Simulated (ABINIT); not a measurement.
# A GW chain in ABINIT: AlP (F-43m)

How does a plane-wave GW calculation on AlP (F-43m) run from the first input to the gap?

Method: PBE and many-body steps on it, plane waves, in ABINIT 10.8.3.

Most raw output is cut from this account.

**1. The starting structure**

Symmetry: F-43m, No. 216, cubic system. Conventional cell: a = 5.473 Å, b = 5.473 Å, c = 5.473 Å, α = 90.00°, β = 90.00°, γ = 90.00°. Nearest to Al lie 4 P at 2.37 Å. Nearest to P lie 4 Al at 2.37 Å. Farther neighbours are not listed.

The cell and positions are those that the Materials Project relaxed with its own functionals (PBE, PBE+U or r2SCAN), kept fixed.

**2. Ground state**

This step: ABINIT 10.8.3; DFT, PBE, plane waves, norm-conserving pseudopotentials.

The ground-state density comes first.

run.abi reads:

```
acell 3*1.0 Angstrom
rprim 
  -0.000000000000 2.736483713000 2.736483713000
  2.736483713000 -0.000000000000 2.736483713000
  2.736483713000 2.736483713000 -0.000000000000
ntypat 2
znucl 13 15
natom 2
typat 1 2
xred 
  0.000000000000 0.000000000000 0.000000000000
  0.750000000000 0.750000000000 0.750000000000
pp_dirpath "pseudos"
pseudos "Al.upf, P.upf"
ecut 18
ngkpt 6 6 6
nshiftk 1
shiftk 0 0 0
kptopt 1
chksymbreak 0
nband 9
occopt 1
tolvrs 1e-10
nstep 60
prtwf 0
optforces 0
optstress 0
indata_prefix "in"
outdata_prefix "out"
tmpdata_prefix "tmp"
```

The run is started by

```sh
> OMP_NUM_THREADS=1 mpirun -n 8 abinit run.abi > log
```

The job ended after 2.3 s (8 MPI ranks of Intel Xeon 6975P-C (Granite Rapids), shared host; peak memory 0.07 GiB; 16 s of CPU time).

This step gave:

```
total energy               : -252.7480 eV
gap                        : 1.588 eV
k of the valence top       : 0, 0, 0
k of the conduction bottom : 0.5, 0.5, 0
least direct gap           : 3.223 eV
```

The gap is indirect, with the least direct gap 1.64 eV higher.

**3. Bands along the symmetry lines**

The cheap functional maps the bands first; the places of the edges decide which points the dearer methods must see.

run.abi reads:

```
acell 3*1.0 Angstrom
rprim 
  -0.000000000000 2.736483713000 2.736483713000
  2.736483713000 -0.000000000000 2.736483713000
  2.736483713000 2.736483713000 -0.000000000000
ntypat 2
znucl 13 15
natom 2
typat 1 2
xred 
  0.000000000000 0.000000000000 0.000000000000
  0.750000000000 0.750000000000 0.750000000000
pp_dirpath "pseudos"
pseudos "Al.upf, P.upf"
ecut 18
iscf -2
irdden 1
kptopt 0
nkpt 50
kpt 
  0.00000000 0.00000000 0.00000000
  -0.06250000 -0.06250000 0.00000000
  -0.12500000 -0.12500000 0.00000000
  -0.18750000 -0.18750000 0.00000000
  -0.25000000 -0.25000000 0.00000000
  -0.31250000 -0.31250000 0.00000000
  -0.37500000 -0.37500000 0.00000000
  -0.43750000 -0.43750000 0.00000000
  -0.50000000 -0.50000000 0.00000000
  -0.48437500 -0.48437500 0.03125000
  -0.46875000 -0.46875000 0.06250000
  -0.45312500 -0.45312500 0.09375000
  -0.43750000 -0.43750000 0.12500000
  -0.42187500 -0.42187500 0.15625000
  -0.40625000 -0.40625000 0.18750000
  -0.39062500 -0.39062500 0.21875000
  -0.37500000 -0.37500000 0.25000000
  -0.37500000 0.00000000 0.37500000
  -0.32812500 0.00000000 0.32812500
  -0.28125000 0.00000000 0.28125000
  -0.23437500 0.00000000 0.23437500
  -0.18750000 0.00000000 0.18750000
  -0.14062500 0.00000000 0.14062500
  -0.09375000 0.00000000 0.09375000
  -0.04687500 0.00000000 0.04687500
  0.00000000 0.00000000 0.00000000
  0.00000000 0.00000000 0.06250000
  0.00000000 0.00000000 0.12500000
  0.00000000 0.00000000 0.18750000
  0.00000000 0.00000000 0.25000000
  0.00000000 0.00000000 0.31250000
  0.00000000 0.00000000 0.37500000
  0.00000000 0.00000000 0.43750000
  0.00000000 0.00000000 0.50000000
  -0.06250000 -0.03125000 0.46875000
  -0.12500000 -0.06250000 0.43750000
  -0.18750000 -0.09375000 0.40625000
  -0.25000000 -0.12500000 0.37500000
  -0.31250000 -0.15625000 0.34375000
  -0.37500000 -0.18750000 0.31250000
  -0.43750000 -0.21875000 0.28125000
  -0.50000000 -0.25000000 0.25000000
  -0.50000000 -0.28125000 0.21875000
  -0.50000000 -0.31250000 0.18750000
  -0.50000000 -0.34375000 0.15625000
  -0.50000000 -0.37500000 0.12500000
  -0.50000000 -0.40625000 0.09375000
  -0.50000000 -0.43750000 0.06250000
  -0.50000000 -0.46875000 0.03125000
  -0.50000000 -0.50000000 0.00000000
istwfk *1
nband 11
nbdbuf 2
tolwfr 1e-08
nstep 40
prtwf 0
prtvol 0
indata_prefix "in"
outdata_prefix "out"
tmpdata_prefix "tmp"
```

Elapsed: 2.7 s, on 8 MPI ranks; peak memory 0.07 GiB.

This step gave:

- gap: 1.588 eV
- k of the valence top: 0, 0, 0
- k of the conduction bottom: -0.5, -0.5, 0
- least direct gap: 3.223 eV

The gap is 1.588 eV, as in the run before at this level.

Electronic bands along the path, in eV, zero at the top of the highest filled band; v1 is the highest filled band, c1 the lowest empty one:

| point | v4 | v3 | v2 | v1 | c1 | c2 | c3 | c4 |
| --- | --- | --- | --- | --- | --- | --- | --- | --- |
| Γ | -11.47 | 0.00 | 0.00 | 0.00 | 3.22 | 4.55 | 4.55 | 4.55 |
| halfway | -10.59 | -2.89 | -1.28 | -1.28 | 2.86 | 4.07 | 7.05 | 7.05 |
| X | -9.15 | -5.28 | -2.09 | -2.09 | 1.59 | 2.47 | 10.99 | 10.99 |
| halfway | -9.14 | -5.20 | -2.66 | -2.00 | 1.96 | 3.20 | 9.91 | 10.24 |
| U | -9.18 | -5.00 | -3.39 | -1.72 | 2.44 | 5.10 | 8.42 | 8.69 |
| jump to K | -9.18 | -5.00 | -3.39 | -1.72 | 2.44 | 5.10 | 8.42 | 8.69 |
| halfway | -10.51 | -3.42 | -1.93 | -0.42 | 4.26 | 5.24 | 5.48 | 6.16 |
| Γ | -11.47 | 0.00 | 0.00 | 0.00 | 3.22 | 4.55 | 4.55 | 4.55 |
| halfway | -10.82 | -3.16 | -0.44 | -0.44 | 3.29 | 5.13 | 5.13 | 6.88 |
| L | -9.81 | -5.50 | -0.76 | -0.76 | 2.78 | 4.81 | 4.81 | 8.25 |
| halfway | -9.50 | -5.14 | -2.58 | -1.47 | 3.94 | 4.52 | 6.86 | 7.67 |
| W | -9.10 | -4.90 | -3.15 | -2.79 | 4.32 | 5.90 | 6.14 | 6.35 |
| halfway | -9.13 | -5.12 | -2.63 | -2.49 | 2.66 | 3.58 | 8.61 | 8.98 |
| X | -9.15 | -5.28 | -2.09 | -2.09 | 1.59 | 2.47 | 10.99 | 10.99 |

**4. Empty states on the mesh, 4×4×4 mesh, 200 bands**

The sums over transitions need many empty states on a uniform mesh; this step solves for them.

run.abi reads:

```
acell 3*1.0 Angstrom
rprim 
  -0.000000000000 2.736483713000 2.736483713000
  2.736483713000 -0.000000000000 2.736483713000
  2.736483713000 2.736483713000 -0.000000000000
ntypat 2
znucl 13 15
natom 2
typat 1 2
xred 
  0.000000000000 0.000000000000 0.000000000000
  0.750000000000 0.750000000000 0.750000000000
pp_dirpath "pseudos"
pseudos "Al.upf, P.upf"
ecut 18
ngkpt 4 4 4
nshiftk 1
shiftk 0 0 0
kptopt 1
chksymbreak 0
irdden 1
istwfk *1
nband 200
prtvol 0
optdriver 6
gwr_task "HDIAGO"
paral_kgb 0
occopt 1
indata_prefix "in"
outdata_prefix "out"
tmpdata_prefix "tmp"
```

It took 2.3 s on 8 MPI ranks; peak memory 0.12 GiB; 16 s of CPU time.

This step gave:

- gap: 1.587 eV
- k of the valence top: 0, 0, 0
- k of the conduction bottom: 0.5, 0.5, 0
- least direct gap: 3.223 eV
- k points computed: 8
- lowest point of the top converged band, above the valence top: 144.9838 eV

On this mesh the gap is 1.587 eV.

**5. Screening, 4×4×4 mesh, 192 bands, screening to 217.7 eV**

The RPA dielectric matrix is built and inverted for each q.

This step: RPA screening on PBE, plane waves, norm-conserving pseudopotentials.

run.abi: that of step 4 with these lines changed.

```diff
@@ -20,10 +20,11 @@
 chksymbreak 0
-irdden 1
 istwfk *1
-nband 200
-prtvol 0
-optdriver 6
-gwr_task "HDIAGO"
-paral_kgb 0
 occopt 1
+irdwfk 1
+optdriver 3
+nband 192
+ecuteps 8
+inclvkb 2
+awtr 1
+symchi 1
 indata_prefix "in"
```

It took 8.7 s on 8 MPI ranks; peak memory 1 GiB; 67 s of CPU time.

This step gave:

```yaml
eps_infinity_with_local_fields_on_this_mesh_along_the_program_s_q_direction: 10.73
the_same_without_local_fields: 12.22
plasma_frequency: 16.41 eV
plane_waves_in_the_screening_matrix: 307
```

Local fields lower ε∞ by 12 %. On a Γ-centred mesh this coarse the value itself is usually too large, while a short band sum pulls it down.

**6. Self-energy, 4×4×4 mesh, 192 bands, screening to 217.7 eV**

The self-energy is evaluated for the states that the input lists, and the levels follow from it, in one-shot runs by the linearised quasiparticle equation.

This step: G0W0 on PBE, plane waves, norm-conserving pseudopotentials.

run.abi: that of step 5 with these lines changed.

```diff
@@ -23,8 +23,17 @@
 irdwfk 1
-optdriver 3
+optdriver 4
 nband 192
+gwcalctyp 0
+ecutsigx 18
+symsigma 1
+nkptgw 2
+kptgw 
+  0.0000000000 0.0000000000 0.0000000000
+  0.5000000000 0.5000000000 0.0000000000
+bdgw 
+  2 8
+  3 6
 ecuteps 8
-inclvkb 2
-awtr 1
-symchi 1
+irdscr 1
+ppmodel 1
 indata_prefix "in"
```

The job ended after 12 s (8 MPI ranks; peak memory 1.3 GiB; 92 s of CPU time).

Numbers from this step:

```yaml
g0w0_gap_on_the_points_computed: 2.387 eV
starting_gap_on_the_mesh: 1.587 eV
k_of_the_valence_top: 0, 0, 0
k_of_the_conduction_bottom: 0.5, 0.5, 0
z_at_the_valence_top: 0.765
z_at_the_conduction_bottom: 0.794
least_direct_g0w0_gap_on_the_computed_points: 4.125 eV
```

The gap on the mesh goes from 1.59 eV to 2.39 eV, a correction of +0.80 eV.

Limits: finite bands, cutoff and mesh; coarse k mesh. v1 is the top filled band, c1 the lowest empty one. The levels before and after the correction (eV, zero at the valence-band top of each column):

```
           conduction bottom  valence top
Kohn-Sham               1.59         0.00
     G0W0               2.39         0.00
```

|  | level | energy (eV) |
| --- | --- | --- |
| Kohn-Sham | Γ v3-v1 | 0.000 |
| Kohn-Sham | Γ c1 | 3.223 |
| Kohn-Sham | Γ c2-c4 | 4.548 |
| Kohn-Sham | (0.5 0.5 0) v2-v1 | -2.091 |
| Kohn-Sham | (0.5 0.5 0) c1 | 1.587 |
| Kohn-Sham | (0.5 0.5 0) c2 | 2.472 |
| G0W0 | Γ v3-v1 | 0.000 |
| G0W0 | Γ c1 | 4.125 |
| G0W0 | Γ c2-c4 | 5.517 |
| G0W0 | (0.5 0.5 0) v2-v1 | -2.183 |
| G0W0 | (0.5 0.5 0) c1 | 2.387 |
| G0W0 | (0.5 0.5 0) c2 | 3.395 |

**7. Where the time went**

Times are wall times on 8 MPI ranks of Intel Xeon 6975P-C (Granite Rapids), shared host, good to a factor of about two.

```csv
step,time,share,memory (GiB)
ground state,2.3 s,8 %,0.07
bands along the symmetry lines,2.7 s,10 %,0.07
empty states on the mesh,2.3 s,8 %,0.12
screening,8.7 s,31 %,1.0
self-energy,12 s,42 %,1.3
```

**8. Summary of results**

| Quantity | Value |
| --- | --- |
| PBE gap | 1.59 eV, indirect |
| G0W0 gap on the mesh | 2.39 eV |
| GW settings | 4×4×4 mesh, 192 bands, screening to 217.7 eV, Godby-Needs plasmon pole |
| known limits | not at the basis limit; coarse k mesh |

G0W0 moves the gap on the mesh from 1.59 eV to 2.39 eV (+0.80 eV), with Z of 0.77 and 0.79 at the edges. Local fields lower the RPA ε∞ on this mesh from 12.22 to 10.73; a Γ-centred mesh this coarse tends to raise both, most where the direct gap is narrow, while a short band sum lowers them. Only 2 of the mesh's irreducible points were corrected, so a valley elsewhere could overtake. Bands and cutoff are finite, so the gap is not at the basis limit. The miss can reach some tenths of an eV and take either sign; the mesh is an error of its own. In the G0W0 run levels were corrected at 2 k points alone, so a gap called «on the mesh» is the least over those, and an edge elsewhere would be missed. The 4×4×4 mesh is coarse for this cell, which bears on the long-range parts of exchange and screening.

[Paths, hosts, dates, memory and timing lines, banners, echoed tables and standing remarks are left out of the program output.]

[Logs are printed without paths, hosts, clocks, repeated set-up lines and the standing remarks that a program may print on its own settings, such as how far it seeks lower states.]

[Runs of the session that timed out or met a known fault of the program may be left out.]

[Hosts, paths, dates, database ids (printed as entryN), source tags and the programs' standing remarks are cut or masked in the printed files.]

[G0W0 gaps are taken among the corrected bands and points alone; a level outside them can change the order at an edge.]

[Where the unnamed code stands beside ABINIT at settings called matched, ABINIT's density can come from a denser mesh and the files from another edition; pairs whose starting gaps differed by over 0.03 eV were left out, so agreement reads better than it is.]
